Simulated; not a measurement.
# Fe2Pd3Au3: which magnetic order is lowest

Wanted: the moments of Fe2Pd3Au3 and the energy of each order that was tried.

Method: PBEsol; plane-wave spin-polarised DFT, collinear, default PAW files, self-consistent single point.

## (1) Set-up

It takes space group Pmmm (No. 47, orthorhombic). Conventional cell: a = 3.985 Å, b = 3.989 Å, c = 7.783 Å, α = 90.00°, β = 90.00°, γ = 90.00°. Nearest to Fe lie 6 Pd at 2.74 to 2.83 Å and 6 Au at 2.82 to 2.83 Å. Pd has 4 Fe at 2.74 Å and 4 Au at 2.77 Å and 4 Pd at 2.82 Å nearest. Pd has 8 Au at 2.80 to 2.82 Å and 4 Fe at 2.83 Å nearest. Nearest to Au lie 6 Pd at 2.77 to 2.80 Å and 2 Au at 2.80 Å and 4 Fe at 2.82 Å. Au has 4 Au at 2.80 Å and 4 Pd at 2.82 Å and 4 Fe at 2.83 Å nearest. Farther neighbours are not listed.

## (2) Start 1: ferro ++

The first start has every moment pointing the same way.

input.yaml

```yaml
crystal:
  lattice:
    - [3.984691, 0.0, 0.0]
    - [0.0, 3.988563, 0.0]
    - [0.0, 0.0, 7.783193]
  atoms:
    - { symbol: Fe, position: [0.0, 0.0, 0.741394], spin: 2.8 }
    - { symbol: Fe, position: [0.0, 0.0, 0.258606], spin: 2.8 }
    - { symbol: Pd, position: [0.5, 0.0, 0.5] }
    - { symbol: Pd, position: [0.0, 0.5, 0.0] }
    - { symbol: Pd, position: [0.0, 0.5, 0.5] }
    - { symbol: Au, position: [0.5, 0.5, 0.746602] }
    - { symbol: Au, position: [0.5, 0.5, 0.253398] }
    - { symbol: Au, position: [0.5, 0.0, 0.0] }
magnetization:
  spin_polarized: true
kpoints:
  mp_grid: { grid: [10, 10, 6] }
hamiltonian:
  xc: pbesol
scf:
  occupations: { method: fermi_dirac, width: 0.15 }
  lower_state_search: "off"
checkpoint:
  write: ground.run
  compress: false
  write_wavefunctions: false
  write_every: 100000
```

Command:

```
dft run input.yaml --threads 4 --pin off --max-ram 8192MiB --backend cpu --events-out ev --progress --plain --runs-dir out
```

Numbers of over 12 decimals in the logs are rounded to 6 here.

Output:

```text
band count auto-derived: 91 (N_el = 143.0; filled up to band 72; 90 by the electrons, moments and atoms)
Engine: dft, aarch64-unknown-linux-gnu
Pseudopotentials: kind: paw
Pseudopotential: Fe, paw, valence charge 16, recommended cutoff 420 eV (normal), Fe.paw
Pseudopotential: Pd, paw, valence charge 18, recommended cutoff 420 eV (normal), Pd.paw
Pseudopotential: Au, paw, valence charge 19, recommended cutoff 420 eV (normal), Au.paw
Functional definition: PBEsol
  exchange = pbesol_x
  correlation = pbesol_c
Crystal: 8 atoms, lattice volume = 123.700 Å³
Basis set: ecut = 420 eV, 2427 PW (Γ)
Bands: 91, of which v1, the nominal top of the filled ones, is band 72 counted from 1 (71 counted from 0)
Symmetry: 8 space group operations
Space group: Pmmm (ITA 47), of the structure as read, at distance tolerance 5.0e-5 Å
Magnetic group: BNS 47.249 (UNI 347), of the structure as read, at distance tolerance 5.0e-5 Å
k-points: 144 of 600
Non-local potential: Fe, projectors of the file, l = 0: 3, l = 1: 2, l = 2: 3, l = 3: 1
Non-local potential: Pd, projectors of the file, l = 0: 2, l = 1: 2, l = 2: 2, l = 3: 1
Non-local potential: Au, projectors of the file, l = 0: 3, l = 1: 2, l = 2: 2, l = 3: 1
PAW form: soft (Blöchl's): semilocal exchange-correlation on the pseudo side does not see the compensation charge
PAW frozen core: Fe, regenerated for the run's functional, and the local potential with it (the file was generated under x = pbe(κ = 0.804, μ = 0.219515), c = pbe(β = 0.066725))
PAW frozen core: Pd, regenerated for the run's functional, and the local potential with it (the file was generated under x = pbe(κ = 0.804, μ = 0.219515), c = pbe(β = 0.066725))
PAW frozen core: Au, regenerated for the run's functional, and the local potential with it (the file was generated under x = pbe(κ = 0.804, μ = 0.219515), c = pbe(β = 0.066725))
PAW one-centre angular grid: Fe, 590 points (default); XC on 64 Gauss nodes
PAW one-centre angular grid: Pd, 590 points (default); XC on 64 Gauss nodes
PAW one-centre angular grid: Au, 590 points (default); XC on 64 Gauss nodes
Initial density: superposition of atomic densities (chi_scale 0.1, normalization cell, long waves kept (reshape's long-wave potential 0.02 eV rms))
Starting moments: Σ|m| = 5.6 μB on 2 of 8 sites
Initial wavefunctions: pseudopotential atomic-orbital guess
Functional: x = pbesol(κ = 0.804, μ = 0.123457), c = pbesol(β = 0.046)
SCF iter   1: F=—  HF=-68684.620486 eV  |F-HF|=—  |Δ(HF+E_count)|=         —  Δρ=3.63e-1 (↑1.73e-1 ↓3.63e-1)  dr2=4.63e2  dr2_m=1.75e1  M=0.632 μB ∫|m|=0.759 μB  β_m=0.30  ethr=3.10e-3  ⟨swp⟩=5.1  Hψ=82467  notcnv=0  defer=565
preconditioner: auto → Kerker (q_TF=auto, 2.795 Å⁻¹)  [metal: Δε(μ)=0.003 eV  Ē_g=9.554 eV  σ=0.150 eV  W_gap=0.00  n_scr=46 (ndim 8)  ℏωp=29.7 eV  f_vac=0.000  D(μ)=10.68/eV (n_scr^D=140)]
spin=Collinear: Kerker preconditioning applied to the charge; magnetization (m = ρ↑ − ρ↓) channel mixes plain (no charge-response kernel on spin).
SCF iter   2: F=—  HF=-68650.712687 eV  |F-HF|=—  |Δ(HF+E_count)|=    3.39e1  Δρ=1.95e-1 (↑1.49e-1 ↓1.95e-1)  dr2=1.15e2  dr2_m=1.12e0  M=6.520 μB ∫|m|=6.553 μB  β_m=1.00  ethr=3.10e-3  ⟨swp⟩=4.0  Hψ=62510  notcnv=0  defer=1526
SCF iter   3: F=—  HF=-68640.099852 eV  |F-HF|=—  |Δ(HF+E_count)|=    1.06e1  Δρ=4.34e-2 (↑3.04e-2 ↓4.34e-2)  dr2=1.25e1  dr2_m=1.08e-1  M=6.039 μB ∫|m|=6.194 μB  β_m=0.30  ethr=3.10e-3  ⟨swp⟩=3.6  Hψ=59661  notcnv=0  defer=1371
SCF iter   4: F=—  HF=-68638.730234 eV  |F-HF|=—  |Δ(HF+E_count)|=    1.37e0  Δρ=4.53e-2 (↑1.87e-2 ↓4.53e-2)  dr2=1.40e0  dr2_m=8.66e-1  M=7.030 μB ∫|m|=7.187 μB  β_m=1.00  ethr=3.10e-3  ⟨swp⟩=2.6  Hψ=44069  notcnv=0  defer=1708
SCF iter   5: F=—  HF=-68638.519513 eV  |F-HF|=—  |Δ(HF+E_count)|=   2.11e-1  Δρ=1.24e-2 (↑7.94e-3 ↓1.24e-2)  dr2=2.08e-1  dr2_m=4.97e-2  M=7.142 μB ∫|m|=7.355 μB  β_m=1.00  ethr=9.80e-4  ⟨swp⟩=2.0  Hψ=45767  notcnv=0  defer=1711
SCF iter   6: F=—  HF=-68638.764487 eV  |F-HF|=—  |Δ(HF+E_count)|=   2.45e-1  Δρ=1.58e-2 (↑3.66e-3 ↓1.58e-2)  dr2=3.86e-1  dr2_m=7.52e-2  M=7.432 μB ∫|m|=7.657 μB  β_m=1.00  ethr=1.46e-4  ⟨swp⟩=2.3  Hψ=49209  notcnv=0  defer=1672
SCF iter   7: F=—  HF=-68638.845900 eV  |F-HF|=—  |Δ(HF+E_count)|=   8.14e-2  Δρ=1.94e-3 (↑1.94e-3 ↓1.70e-3)  dr2=1.20e-2  dr2_m=7.73e-4  M=7.393 μB ∫|m|=7.634 μB  β_m=0.30  ethr=1.46e-4  ⟨swp⟩=1.5  Hψ=29700  notcnv=0  defer=1655
SCF iter   8: F=—  HF=-68638.985836 eV  |F-HF|=—  |Δ(HF+E_count)|=   1.40e-1  Δρ=1.50e-3 (↑1.50e-3 ↓1.45e-3)  dr2=4.53e-3  dr2_m=1.57e-3  M=7.426 μB ∫|m|=7.673 μB  β_m=1.00  ethr=8.39e-6  ⟨swp⟩=2.0  Hψ=47440  notcnv=0  defer=1641
SCF iter   9: F=—  HF=-68639.055727 eV  |F-HF|=—  |Δ(HF+E_count)|=   6.99e-2  Δρ=2.07e-3 (↑1.78e-3 ↓2.07e-3)  dr2=2.02e-2  dr2_m=2.53e-4  M=7.408 μB ∫|m|=7.669 μB  β_m=0.30  ethr=3.17e-6  ⟨swp⟩=2.0  Hψ=46748  notcnv=0  defer=1641
SCF iter  10: F=—  HF=-68639.095733 eV  |F-HF|=—  |Δ(HF+E_count)|=   4.00e-2  Δρ=2.69e-3 (↑1.86e-3 ↓2.69e-3)  dr2=2.73e-3  dr2_m=5.72e-3  M=7.489 μB ∫|m|=7.750 μB  β_m=1.00  ethr=3.17e-6  ⟨swp⟩=2.1  Hψ=38692  notcnv=0  defer=1641
[...]
spin-set hold released at iteration 12 (site moments contracting): the magnetisation degrees of freedom join the quasi-Newton model from the next iteration; the mixer history was flushed
[...]
SCF iter  18: F=—  HF=-68639.144237 eV  |F-HF|=—  |Δ(HF+E_count)|=   2.03e-7  Δρ=5.46e-5 (↑3.58e-5 ↓5.46e-5)  dr2=1.34e-5  dr2_m=1.86e-7  M=7.577 μB ∫|m|=7.856 μB  β_m=0.76  ethr=2.03e-8  ⟨swp⟩=2.0  Hψ=29631  notcnv=0  defer=1633
SCF iter  19: F=—  HF=-68639.144236 eV  |F-HF|=—  |Δ(HF+E_count)|=   1.29e-6  Δρ=3.36e-5 (↑1.33e-5 ↓3.36e-5)  dr2=3.05e-6  dr2_m=1.48e-7  M=7.578 μB ∫|m|=7.856 μB  β_m=0.88  ethr=9.40e-9  ⟨swp⟩=2.0  Hψ=29063  notcnv=0  defer=1633
SCF iter  20: F=—  HF=-68639.144236 eV  |F-HF|=—  |Δ(HF+E_count)|=   3.32e-8  Δρ=1.41e-5 (↑9.44e-6 ↓1.41e-5)  dr2=6.24e-7  dr2_m=1.07e-8  M=7.577 μB ∫|m|=7.856 μB  β_m=0.73  ethr=2.14e-9  ⟨swp⟩=1.0  Hψ=24564  notcnv=0  defer=1633
iter 21 met the thresholds in force, and the SCF goes on: an eigenvalue changes by 1.24 meV, over its tolerance of 0.50 meV (output.eigenvalues, Limitations)
SCF iter  21: F=-68639.144236 eV  HF=-68639.144236 eV  |F-HF|=6.73e-8  |Δ(HF+E_count)|=   6.85e-8  Δρ=7.27e-6 (↑1.43e-6 ↓7.27e-6)  dr2=8.85e-8  dr2_m=1.31e-8  M=7.577 μB ∫|m|=7.856 μB  β_m=0.86  ethr=6.99e-11  ⟨swp⟩=1.2  Hψ=58971  notcnv=0
iter 22 met the thresholds in force, and the SCF goes on: an eigenvalue changes by 0.90 meV, over its tolerance of 0.50 meV (output.eigenvalues, Limitations)
SCF iter  22: F=-68639.144236 eV  HF=-68639.144236 eV  |F-HF|=4.15e-8  |Δ(HF+E_count)|=   3.64e-9  Δρ=4.67e-6 (↑1.22e-6 ↓4.67e-6)  dr2=4.78e-8  dr2_m=3.81e-9  M=7.577 μB ∫|m|=7.856 μB  β_m=1.00  ethr=6.19e-11  ⟨swp⟩=1.0  Hψ=51943  notcnv=0
Mixer restart at iter 22: flushing history
SCF iter  23: F=-68639.144230 eV  HF=-68639.144236 eV  |F-HF|=6.11e-6  |Δ(HF+E_count)|=   4.59e-7  Δρ=5.11e-5 (↑1.42e-5 ↓5.11e-5)  dr2=6.36e-6  dr2_m=4.27e-7  M=7.578 μB ∫|m|=7.856 μB  β_m=1.00  ethr=3.34e-11  ⟨swp⟩=2.6  Hψ=46689  notcnv=0  defer=1633  κ⁻¹=1.0e0(r=1)
SCF iter  24: F=-68639.144236 eV  HF=-68639.144236 eV  |F-HF|=3.81e-8  |Δ(HF+E_count)|=   4.58e-7  Δρ=2.24e-6 (↑1.42e-6 ↓2.24e-6)  dr2=4.00e-8  dr2_m=3.64e-10  M=7.577 μB ∫|m|=7.856 μB  ethr=3.34e-11  ⟨swp⟩=1.0  Hψ=73851  notcnv=0
SCF 1 converged in 24 iterations: F = -68639.144236 eV  dr2 = 4.00e-8
  greatest PAW one-centre occupation: 1.003 electrons in one spin orbital (limit 2), on the Fe atom at site 1 (counted from 0), in its partial waves of l = 1
SCF converged after 24 iterations
an eigenvalue changed by more than its tolerance at an iteration that met the thresholds in force, so the SCF went on 2 times, its first undamped step at iteration 22: the last check found none over its tolerance
Magnetization: 7.5771 μB (75.2885 up, 67.7115 down)
Absolute magnetization: 7.8565 μB (∫|ρ↑−ρ↓|, with the PAW one-centre terms)
Spin contamination: 0.2167 ħ² per cell (⟨S²⟩ above its minimum at these occupations)
Per-site moments (μB) at R_I (Å): [(3.236527, 1.129632), (3.236527, 1.129632), (0.294885, 1.129632), (0.228838, 1.156413), (0.284673, 1.130213), (0.105586, 1.141168), (0.105586, 1.141168), (0.087051, 1.156981)]
Free energy (F): -68639.144236 eV
Harris-Foulkes:  -68639.144236 eV  (|F-HF|=3.81e-8)
Internal energy: -68638.538227 eV  (E = F + TS)
E sigma→0 (E₀):  -68638.841231 eV
Entropy (-TS):   -0.606009 eV (-75.751 meV/atom)
Fermi energy:    19.132389 eV
--- Per-component energies (eV) ---
  E_band       = -1612.703630
  E_kinetic    = 4037.319846
  E_local      = -15058.108419  (includes V_loc(G=0)·N_el)
  E_nonlocal   = 1342.106844
  E_hartree    = 6250.725953
  E_xc         = -1412.158426
  E_vxc        = -1753.733332  (∫ρ·V_xc dr)
  E_paw        = -42426.239975  (= ΣΔE_a)
  E_vpaw       = -2681.753748  (= ΣTr[D̂ρ^β])
  E_aug_tail   = 0.006642  (compensation charges beyond the density's cutoff)
  E_ewald      = -21374.385104
  E_core_change = 2.194413  (= ΣΔE_core)
  E_smearing   = -0.606009  (= −TS)
  E_closure    = 0.000000  (closes the sum)
  Σ components = -68639.144236   (vs F -68639.144236, Δ=0.00e0)
```

Elapsed: 2.4 min, on 4 threads of Arm Neoverse V1, shared host; peak memory 2 GiB.

Site moment by atom:

| atom | site moment (μB) |
| --- | --- |
| Fe1 | 3.24 |
| Fe2 | 3.24 |
| Pd3 | 0.29 |
| Pd4 | 0.23 |
| Pd5 | 0.28 |
| Au6 | 0.11 |
| Au7 | 0.11 |
| Au8 | 0.09 |

The run ends ferromagnetic, with moments up to 3.24 μB.

## (3) Order 2, typed as antiferro +−

Opposed moments come next; the k mesh has the same density, so that energies compare.

Edit input.yaml of step 2 so:

```diff
@@ -7,3 +7,3 @@
     - { symbol: Fe, position: [0.0, 0.0, 0.741394], spin: 2.8 }
-    - { symbol: Fe, position: [0.0, 0.0, 0.258606], spin: 2.8 }
+    - { symbol: Fe, position: [0.0, 0.0, 0.258606], spin: -2.8 }
     - { symbol: Pd, position: [0.5, 0.0, 0.5] }
```

Output:

```text
[...]
Crystal: 8 atoms, lattice volume = 123.700 Å³
Basis set: ecut = 420 eV, 2427 PW (Γ)
Bands: 91, of which v1, the nominal top of the filled ones, is band 72 counted from 1 (71 counted from 0)
Symmetry: 4 space group operations
[...]
k-points: 144 of 600 (time reversal used)
[...]
Starting moments: Σ|m| = 5.6 μB on 2 of 8 sites
Starting magnetic order: antiferromagnet; an inversion exchanges its spin sublattices: spin-degenerate at every k-point
[...]
SCF iter   1: F=—  HF=-68684.618707 eV  |F-HF|=—  |Δ(HF+E_count)|=         —  Δρ=2.85e-1 (↑2.85e-1 ↓2.85e-1)  dr2=4.64e2  dr2_m=1.75e1  M=0.000 μB ∫|m|=0.551 μB  β_m=0.30  ethr=3.10e-3  ⟨swp⟩=5.0  Hψ=82176  notcnv=0  defer=750
[...]
SCF iter  19: F=-68639.275411 eV  HF=-68639.275411 eV  |F-HF|=3.22e-8  |Δ(HF+E_count)|=   8.24e-9  Δρ=3.10e-6 (↑2.38e-6 ↓3.10e-6)  dr2=3.63e-8  dr2_m=2.40e-9  M=0.000 μB ∫|m|=7.068 μB  ethr=6.99e-11  ⟨swp⟩=2.0  Hψ=46464  notcnv=0
SCF 1 converged in 19 iterations: F = -68639.275411 eV  dr2 = 3.63e-8
[...]
SCF converged after 19 iterations
Magnetization: 0.0000 μB (71.5000 up, 71.5000 down)
Absolute magnetization: 7.0897 μB (∫|ρ↑−ρ↓|, with the PAW one-centre terms)
[...]
Per-site moments (μB) at R_I (Å): [(3.268252, 1.129632), (-3.268217, 1.129632), (2.8234077500057257e-7, 1.129632), (3.9332913109009933e-7, 1.156413), (2.0220175826764224e-7, 1.130213), (0.055368, 1.141168), (-0.055367, 1.141168), (5.530082802484184e-7, 1.156981)]
Free energy (F): -68639.275411 eV
[...]
Internal energy: -68638.747477 eV  (E = F + TS)
E sigma→0 (E₀):  -68639.011444 eV
Entropy (-TS):   -0.527934 eV (-65.992 meV/atom)
Fermi energy:    19.123356 eV
[...]
```

Elapsed: 3.1 min, on 4 threads; peak memory 2.1 GiB; 12 min of CPU time.

Site moment by atom:

```
atom  site moment (μB)
 Fe1              3.27
 Fe2             -3.27
 Pd3              0.00
 Pd4              0.00
 Pd5              0.00
 Au6              0.06
 Au7             -0.06
 Au8              0.00
```

The run ends antiferromagnetic, with moments up to 3.27 μB, 16.4 meV an atom below the first run in free energy.

## (4) Run 3 (antiferro q=(0,0,1/2) +−−+)

Wavevectors q are in fractions of the reciprocal vectors of the first cell as typed.

This order needs a doubled cell of 16 atoms.

input.yaml

```yaml
crystal:
  lattice:
    - [3.984691, 0.0, 0.0]
    - [0.0, 3.988563, 0.0]
    - [0.0, 0.0, 15.566386]
  atoms:
    - { symbol: Fe, position: [0.0, 0.0, 0.370697], spin: 2.8 }
    - { symbol: Fe, position: [0.0, 0.0, 0.870697], spin: -2.8 }
    - { symbol: Fe, position: [0.0, 0.0, 0.129303], spin: -2.8 }
    - { symbol: Fe, position: [0.0, 0.0, 0.629303], spin: 2.8 }
    - { symbol: Pd, position: [0.5, 0.0, 0.25] }
    - { symbol: Pd, position: [0.5, 0.0, 0.75] }
    - { symbol: Pd, position: [0.0, 0.5, 0.0] }
    - { symbol: Pd, position: [0.0, 0.5, 0.5] }
    - { symbol: Pd, position: [0.0, 0.5, 0.25] }
    - { symbol: Pd, position: [0.0, 0.5, 0.75] }
    - { symbol: Au, position: [0.5, 0.5, 0.373301] }
    - { symbol: Au, position: [0.5, 0.5, 0.873301] }
    - { symbol: Au, position: [0.5, 0.5, 0.126699] }
    - { symbol: Au, position: [0.5, 0.5, 0.626699] }
    - { symbol: Au, position: [0.5, 0.0, 0.0] }
    - { symbol: Au, position: [0.5, 0.0, 0.5] }
magnetization:
  spin_polarized: true
kpoints:
  mp_grid: { grid: [10, 10, 3] }
hamiltonian:
  xc: pbesol
scf:
  occupations: { method: fermi_dirac, width: 0.15 }
  lower_state_search: "off"
checkpoint:
  write: ground.run
  compress: false
  write_wavefunctions: false
  write_every: 100000
```

Output:

```text
[...]
Crystal: 16 atoms, lattice volume = 247.400 Å³
Basis set: ecut = 420 eV, 4853 PW (Γ)
Bands: 181, of which v1, the nominal top of the filled ones, is band 143 counted from 1 (142 counted from 0)
Symmetry: 8 space group operations
[...]
k-points: 72 of 300
[...]
Starting moments: Σ|m| = 11.2 μB on 4 of 16 sites
[...]
Free energy (F): -137278.407791 eV
[...]
Internal energy: -137277.312793 eV  (E = F + TS)
E sigma→0 (E₀):  -137277.860292 eV
Entropy (-TS):   -1.094998 eV (-68.437 meV/atom)
Fermi energy:    19.100438 eV
[...]
[key lines of the parts left out:]
SCF converged after 20 iterations
Magnetization: 0.0000 μB (143.0000 up, 143.0000 down)
```

The job ended after 1.8 min (4 threads; peak memory 3.6 GiB).

Site moment by atom:

| atom | site moment (μB) |
| --- | --- |
| Fe1 | 3.28 |
| Fe2 | -3.28 |
| Fe3 | -3.28 |
| Fe4 | 3.28 |
| Pd5 | 0.00 |
| Pd6 | 0.00 |
| Pd7 | -0.22 |
| Pd8 | 0.22 |
| Pd9 | 0.00 |
| Pd10 | 0.00 |
| Au11 | 0.07 |
| Au12 | -0.07 |
| Au13 | -0.07 |
| Au14 | 0.07 |
| Au15 | -0.08 |
| Au16 | 0.08 |

The run ends antiferromagnetic, with moments up to 3.28 μB, 7.46 meV an atom below the first run in free energy.

(Continued in part 2 of 2.)

[Logs and program files are shortened in this print: banners, set-up blocks, solver, clock and traceback lines can be left out without a mark of their own.]

[Logs are printed without paths, hosts, clocks, repeated set-up lines and the standing remarks that a program may print on its own settings, such as how far it seeks lower states.]

[Hosts, paths, dates, database ids (printed as entryN), source tags and the programs' standing remarks are cut or masked in the printed files.]

[Where a cell is said to come from a database of computed structures, the database is the Materials Project.]
